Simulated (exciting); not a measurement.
# Zn K-edge absorption of ZnF2, all-electron BSE, part 3 of 3

How far do the exchange and direct terms reshape the Zn K edge of ZnF2?

exciting sodium; X-ray absorption, core-level Bethe-Salpeter equation, exchange and statically screened direct term, Tamm-Dancoff, all-electron LAPW+lo PBEsol.

So far. Step 6 (Exchange alone): Maxima (height): 11.6 eV (0.95) and 18.3 eV (0.44). The spectrum is that of the independent-particle run within 1 %. Step 7 (Direct term alone): Maxima (height): 5.0 eV (1.00), 7.3 eV (0.83) and 16.7 eV (0.30). The spectrum is that of the singlet run within 1 %.

## 9. Another input

In this try the input is made faulty on purpose, to show what that does.

File input.xml:

```
<input>
  <title>ZnF2</title>
  <structure speciespath="." autormt="false" epslat="1.0e-5">
    <crystal>
      <basevect>8.8907834695 0.0000000000 0.0000000000</basevect>
      <basevect>0.0000000000 8.8907834695 0.0000000000</basevect>
      <basevect>0.0000000000 0.0000000000 5.9220237283</basevect>
    </crystal>
    <species speciesfile="Zn.xml" rmt="2.138">
      <atom coord="0.5000000000 0.5000000000 0.5000000000"/>
      <atom coord="0.0000000000 0.0000000000 0.0000000000"/>
    </species>
    <species speciesfile="F.xml" rmt="1.550">
      <atom coord="0.8024000000 0.1976000000 0.5000000000"/>
      <atom coord="0.6976000000 0.6976000000 0.0000000000"/>
      <atom coord="0.1976000000 0.8024000000 0.5000000000"/>
      <atom coord="0.3024000000 0.3024000000 0.0000000000"/>
    </species>
  </structure>
  <groundstate do="skip" xctype="GGA_PBE_SOL" ngridk="3 3 5" rgkmax="7" gmaxvr="14" nempty="8" swidth="0.001" maxscl="100" epsengy="1e-5"/>
  <xs xstype="BSE" ngridk="3 3 5" ngridq="3 3 5" vkloff="0.097 0.273 0.493" rgkmax="7" nempty="29" gqmax="3" lmaxapwwf="5" lmaxemat="2" broad="0.03050" tevout="true">
    <energywindow intv="349.085 350.702" points="439"/>
    <screening screentype="full" nempty="8"/>
    <BSE xas="true" xasspecies="1" xasatom="1" xasedge="K" bsetype="singlet" nstlxas="1 25"/>
    <qpointset>
      <qpoint>0 0 0</qpoint>
    </qpointset>
    <plan>
      <doonly task="scrgeneigvec"/>
      <doonly task="scrwritepmat"/>
      <doonly task="screen"/>
      <doonly task="scrcoulint"/>
    </plan>
  </xs>
</input>
```

File input.xml for the last start (plan only):

```
  <plan>
    <doonly task="bse"/>
  </plan>
```

Started as:

```
OMP_NUM_THREADS=1 mpirun -n 2 exciting
OMP_NUM_THREADS=2 exciting
```

Numbers of over 12 decimals in the logs are rounded to 6 here.

The program printed:

```text
| EXCITING SODIUM started for task scrgeneigvec ( 401)                         =
One-shot GS runs for BSE calculations
One-shot GS runs for k+qmt/2 grids
Info(xsgeneigvec): Generating eigenvectors for Q-point      1
Using screening GS parameters.
Info(xsgeneigvec): Generation of eigenvectors finished
| EXCITING SODIUM started for task scrwritepmat ( 420)                         =
Info(writepmatxs): Momentum matrix elements finished
Info(scrwritepmat): Momentum matrix elements for screening finished
| EXCITING SODIUM started for task screen ( 430)                               =
[...]
Info(setup_bse_block): Setting up RR part of hamiltonian
Info(setup_bse_block): Singlet spin state
Info(bse): Diagonalizing RR Hamiltonian (TDA)
Info(bse): Invoking Lapack routine ZHEEVR
      2250 eigen solutions found in the interval:
         i1=       1 i2=    2250
Info(bse): Writing excition energies and oscillator strengths to text file.
Info(makespectrum_dist): Making spectrum using formula for coupling with time reversed AR basis.
Info(makespectrum_dist): Using formalism for vanishing momentum transfer.
Info(writederived): Writing quantities derived from the macroscopic dielectric function.
Info(bselauncher): Spectrum finished for iqmt=  1
Info(bselauncher): All done for BSE type singlet
```

Wall time 19 min (2 MPI ranks of Intel Xeon at 2.50GHz (Skylake/Cascade Lake), shared host).

Wall time by task: scrgeneigvec 32 s, scrwritepmat 13 s, screen 3.2 min, scrcoulint 14 min, bse 29 s.

The input has a fault: far too few empty states in the screening. The spectrum differs from the singlet run by 39 % r.m.s. Moving the earlier curve by -1.5 eV leaves 16 %. The highest maximum lies at 3.2 eV (1.16), against 5.0 eV (1.00). The first bright state moves from 2.14 to 0.31 eV. Too few states underscreen, so the attraction is too strong.

```
E (eV)  first run  this run
  -5.0       0.02      0.03
  -4.0       0.03      0.04
  -3.0       0.04      0.05
  -2.0       0.05      0.08
  -1.0       0.07      0.14
   0.0       0.13      0.27
   1.0       0.23      0.54
   2.0       0.40      0.98
   3.0       0.70      1.16
   4.0       0.96      1.13
   5.0       1.00      0.87
   6.0       0.81      0.66
   7.0       0.82      0.66
   8.0       0.76      0.52
   9.0       0.61      0.43
  10.0       0.49      0.33
  11.0       0.39      0.30
  12.0       0.35      0.27
  13.0       0.34      0.27
  14.0       0.28      0.21
  15.0       0.24      0.20
  16.0       0.27      0.24
  17.0       0.29      0.22
  18.0       0.24      0.18
  19.0       0.21      0.17
  20.0       0.18      0.15
  21.0       0.17      0.14
  22.0       0.17      0.14
```

## 10. Ground state with other settings

In this try the input is made faulty on purpose, to show what that does.

File input.xml:

```
<input>
  <title>ZnF2</title>
  <structure speciespath="." autormt="false" epslat="1.0e-5">
    <crystal>
      <basevect>8.8907834695 0.0000000000 0.0000000000</basevect>
      <basevect>0.0000000000 8.8907834695 0.0000000000</basevect>
      <basevect>0.0000000000 0.0000000000 5.9220237283</basevect>
    </crystal>
    <species speciesfile="Zn.xml" rmt="2.138">
      <atom coord="0.5000000000 0.5000000000 0.5000000000"/>
      <atom coord="0.0000000000 0.0000000000 0.0000000000"/>
    </species>
    <species speciesfile="F.xml" rmt="1.550">
      <atom coord="0.8024000000 0.1976000000 0.5000000000"/>
      <atom coord="0.6976000000 0.6976000000 0.0000000000"/>
      <atom coord="0.1976000000 0.8024000000 0.5000000000"/>
      <atom coord="0.3024000000 0.3024000000 0.0000000000"/>
    </species>
  </structure>
  <groundstate do="fromscratch" xctype="GGA_PBE_SOL" ngridk="3 3 5" rgkmax="7" gmaxvr="14" nempty="8" swidth="0.001" maxscl="3" epsengy="1e-5"/>
</input>
```

File SPECIES.xml, added lines:

```
<lo l="L">  <!-- L = 0, 1, 2 -->
  <wf matchingOrder="0" trialEnergy="0.1500" searchE="false"/>
  <wf matchingOrder="1" trialEnergy="0.1500" searchE="false"/>
  <wf matchingOrder="0" trialEnergy="0.9000" searchE="false"/>
</lo>
```

Started as:

```
OMP_NUM_THREADS=1 mpirun -n 2 exciting
```

The program printed:

```text
EXCITING SODIUM started
********************************************************************************
* Ground-state run starting from atomic densities                              *
********************************************************************************
+ Starting initialization                                                      +
[... lattice and species ...]
 Spin treatment                             :    spin-unpolarised
 Number of Bravais lattice symmetries       :      16
 Number of crystal symmetries               :      16
 k-point grid                               :       3    3    5
 Total number of k-points                   :       9
 k-point set is reduced with crystal symmetries
 R^MT_min * |G+k|_max (rgkmax)              :       7.00000000
 Species with R^MT_min                      :       2 (F)
 Maximum |G+k| for APW functions            :       4.51612903
 Maximum |G| for potential and density      :      14.00000000
 G-vector grid sizes                        :      40    40    27
 Total number of G-vectors                  :   21647
 Maximum angular momentum used for
     APW functions                          :       8
     computing H and O matrix elements      :       8
     potential and density                  :       8
     inner part of muffin-tin               :       2
 Total nuclear charge                       :     -96.00000000
 Total electronic charge                    :      96.00000000
 Total core charge                          :      32.00000000
 Total valence charge                       :      64.00000000
 Number of empty states                     :       8
 Total number of valence states             :      41
 Maximum Hamiltonian size                   :     833
 Maximum number of plane-waves              :     735
 Total number of local-orbitals             :      98
 Exchange-correlation type                  :      22
     PBEsol, Phys. Rev. Lett. 100, 136406 (2008)
     Generalised gradient approximation (GGA)
 Smearing scheme                            :    Gaussian
 Smearing width                             :       0.00100000
 Using multisecant Broyden potential mixing
+ Ending initialization                                                        +
********************************************************************************
* Groundstate module started                                                   *
********************************************************************************
 Output level for this task is set to normal
+ Self-consistent loop started                                                 +
 Density and potential initialised from atomic data
+ SCF iteration number :    1                                                  +
 Total energy                               :     -3991.53236412
[...]
Kinetic energy                             :      4053.44162172
 Coulomb energy                             :     -7862.32410292
 Exchange energy                            :      -176.51226442
 Correlation energy                         :        -4.77858771
 DOS at Fermi energy (states/Ha/cell)       :         0.00000000
 Electron charges :
     core                                   :        32.00000000
     core leakage                           :         0.00079044
     valence                                :        64.00000000
     interstitial                           :         6.68765548
     charge in muffin-tin spheres :
                  atom     1    Zn          :        28.27989150
                  atom     2    Zn          :        28.27989150
[...]
total charge in muffin-tins            :        89.31234452
     total charge                           :        96.00000000
 Estimated fundamental gap                  :         0.13025860
        valence-band maximum at    1      0.0000  0.0000  0.0000
     conduction-band minimum at    1      0.0000  0.0000  0.0000
 RMS change in effective potential (target) :   1.08863      ( 0.100000E-05)
 Absolute change in total energy   (target) :   1.35903      ( 0.100000E-04)
 Charge distance                   (target) :  0.142945E-01  ( 0.100000E-04)
+ Reached self-consistent loops maximum :    3                                 +
 Total energy                               :     -3988.44918131
 _______________________________________________________________
 Fermi energy                               :         0.07854065
 Kinetic energy                             :      4053.26455847
 Coulomb energy                             :     -7860.64064914
 Exchange energy                            :      -176.29448622
 Correlation energy                         :        -4.77860442
 DOS at Fermi energy (states/Ha/cell)       :         0.00000000
 Electron charges :
     core                                   :        32.00000000
     core leakage                           :         0.00079210
     valence                                :        64.00000000
     interstitial                           :         6.85543349
     charge in muffin-tin spheres :
                  atom     1    Zn          :        28.31806140
                  atom     2    Zn          :        28.31806140
[...]
atom     5     F          :         8.12711093
                  atom     6     F          :         8.12711093
     total charge in muffin-tins            :        89.14456651
     total charge                           :        96.00000000
 Estimated fundamental gap                  :         0.12672092
        valence-band maximum at    1      0.0000  0.0000  0.0000
     conduction-band minimum at    1      0.0000  0.0000  0.0000
+ Self-consistent loop stopped                                                 +
 STATE.OUT is written
********************************************************************************
* Groundstate module stopped                                                   *
********************************************************************************
 Total time spent (seconds)                 :        33.25
- CAUTION! Warnings have been written in file WARNING.OUT !                    -
| EXCITING SODIUM stopped                                                      =
```

Run time: 34 s. Hardware: 2 MPI ranks.

No converged result was reached; the numbers in the log don't describe the system.

The fault put into the input: the self-consistent loop is cut at three steps.

## 11. The levels of theory side by side

```
      level  curve passes 0.15 (eV)  highest maximum (eV)  its height
         IP                     5.0                  11.6        0.95
        RPA                     5.0                  11.6        0.95
direct only                     0.3                   5.0        1.00
    singlet                     0.3                   5.0        1.00
```

```csv
E (eV),IP,RPA,direct only,singlet
-4.0,0.01,0.01,0.03,0.03
-3.0,0.01,0.01,0.04,0.04
-2.0,0.02,0.02,0.05,0.05
-1.0,0.02,0.02,0.07,0.07
0.0,0.02,0.02,0.13,0.13
1.0,0.03,0.03,0.23,0.23
2.0,0.05,0.05,0.40,0.40
3.0,0.07,0.07,0.70,0.70
4.0,0.11,0.11,0.96,0.96
5.0,0.15,0.15,1.00,1.00
6.0,0.26,0.26,0.81,0.81
7.0,0.43,0.43,0.82,0.82
8.0,0.49,0.49,0.76,0.76
9.0,0.58,0.58,0.61,0.61
10.0,0.78,0.78,0.49,0.49
11.0,0.93,0.93,0.39,0.39
12.0,0.92,0.92,0.35,0.35
13.0,0.74,0.74,0.34,0.34
14.0,0.61,0.61,0.28,0.28
15.0,0.57,0.57,0.24,0.24
16.0,0.41,0.41,0.27,0.27
17.0,0.38,0.38,0.29,0.29
18.0,0.43,0.43,0.24,0.24
19.0,0.41,0.41,0.21,0.21
20.0,0.40,0.40,0.18,0.18
21.0,0.33,0.33,0.17,0.17
22.0,0.28,0.28,0.17,0.17
```

## 12. Summary of results

```
absorber and edge   : Zn K, atom 1
surroundings        : 2 F at 2.01 Å and 4 F at 2.05 Å (octahedral, site symmetry mmm)
first bright state  : 2.14 eV from the Kohn–Sham onset, on this mesh
highest maximum     : 5.0 eV
cost of the BSE run : 49 min on 2 MPI ranks of Intel Xeon at 2.50GHz (Skylake/Cascade Lake), shared host; the last task ran on as many threads
```

Is a core exciton bound? No bright one: the first bright state (over 5 % of the brightest) lies at 2.14 eV from the Kohn–Sham onset and at 1.67 eV from the lowest bare transition of its own mesh; weaker or dark states reach down to -1.59 eV. Changing the half width (eV) from 0.83 to 0.21 alters the spectrum by 29 % r.m.s. Exchange alone changes the independent-particle spectrum by 0.0 % r.m.s. Leaving exchange out of the full kernel changes the spectrum by 0.0 % r.m.s. With 45 k points the binding energies are rough, and fine structure above the first lines is partly noise of the mesh. The kernel cutoff is low for a compact core orbital, so the effect of exchange is a lower bound. The zero comes from the unshifted 3×3×5 ground-state mesh; it is exact only where the band minimum lies on that mesh. The Kohn–Sham onset, 9511 eV, is no photon energy (tabulated edge of the element: 9659 eV): the scale needs a rigid shift. Bands and screening come from semilocal DFT, whose small gap overscreens. Vibrations and energy-dependent lifetimes are left out. The structure is a published determination, not relaxed.

[Banner, clock and machine lines of the logs are left out without a mark of their own.]

[Logs are printed without paths, hosts, clocks, repeated set-up lines and the standing remarks that a program may print on its own settings, such as how far it seeks lower states.]

[Hosts, paths, dates, database ids (printed as entryN), source tags and the programs' standing remarks are cut or masked in the printed files.]
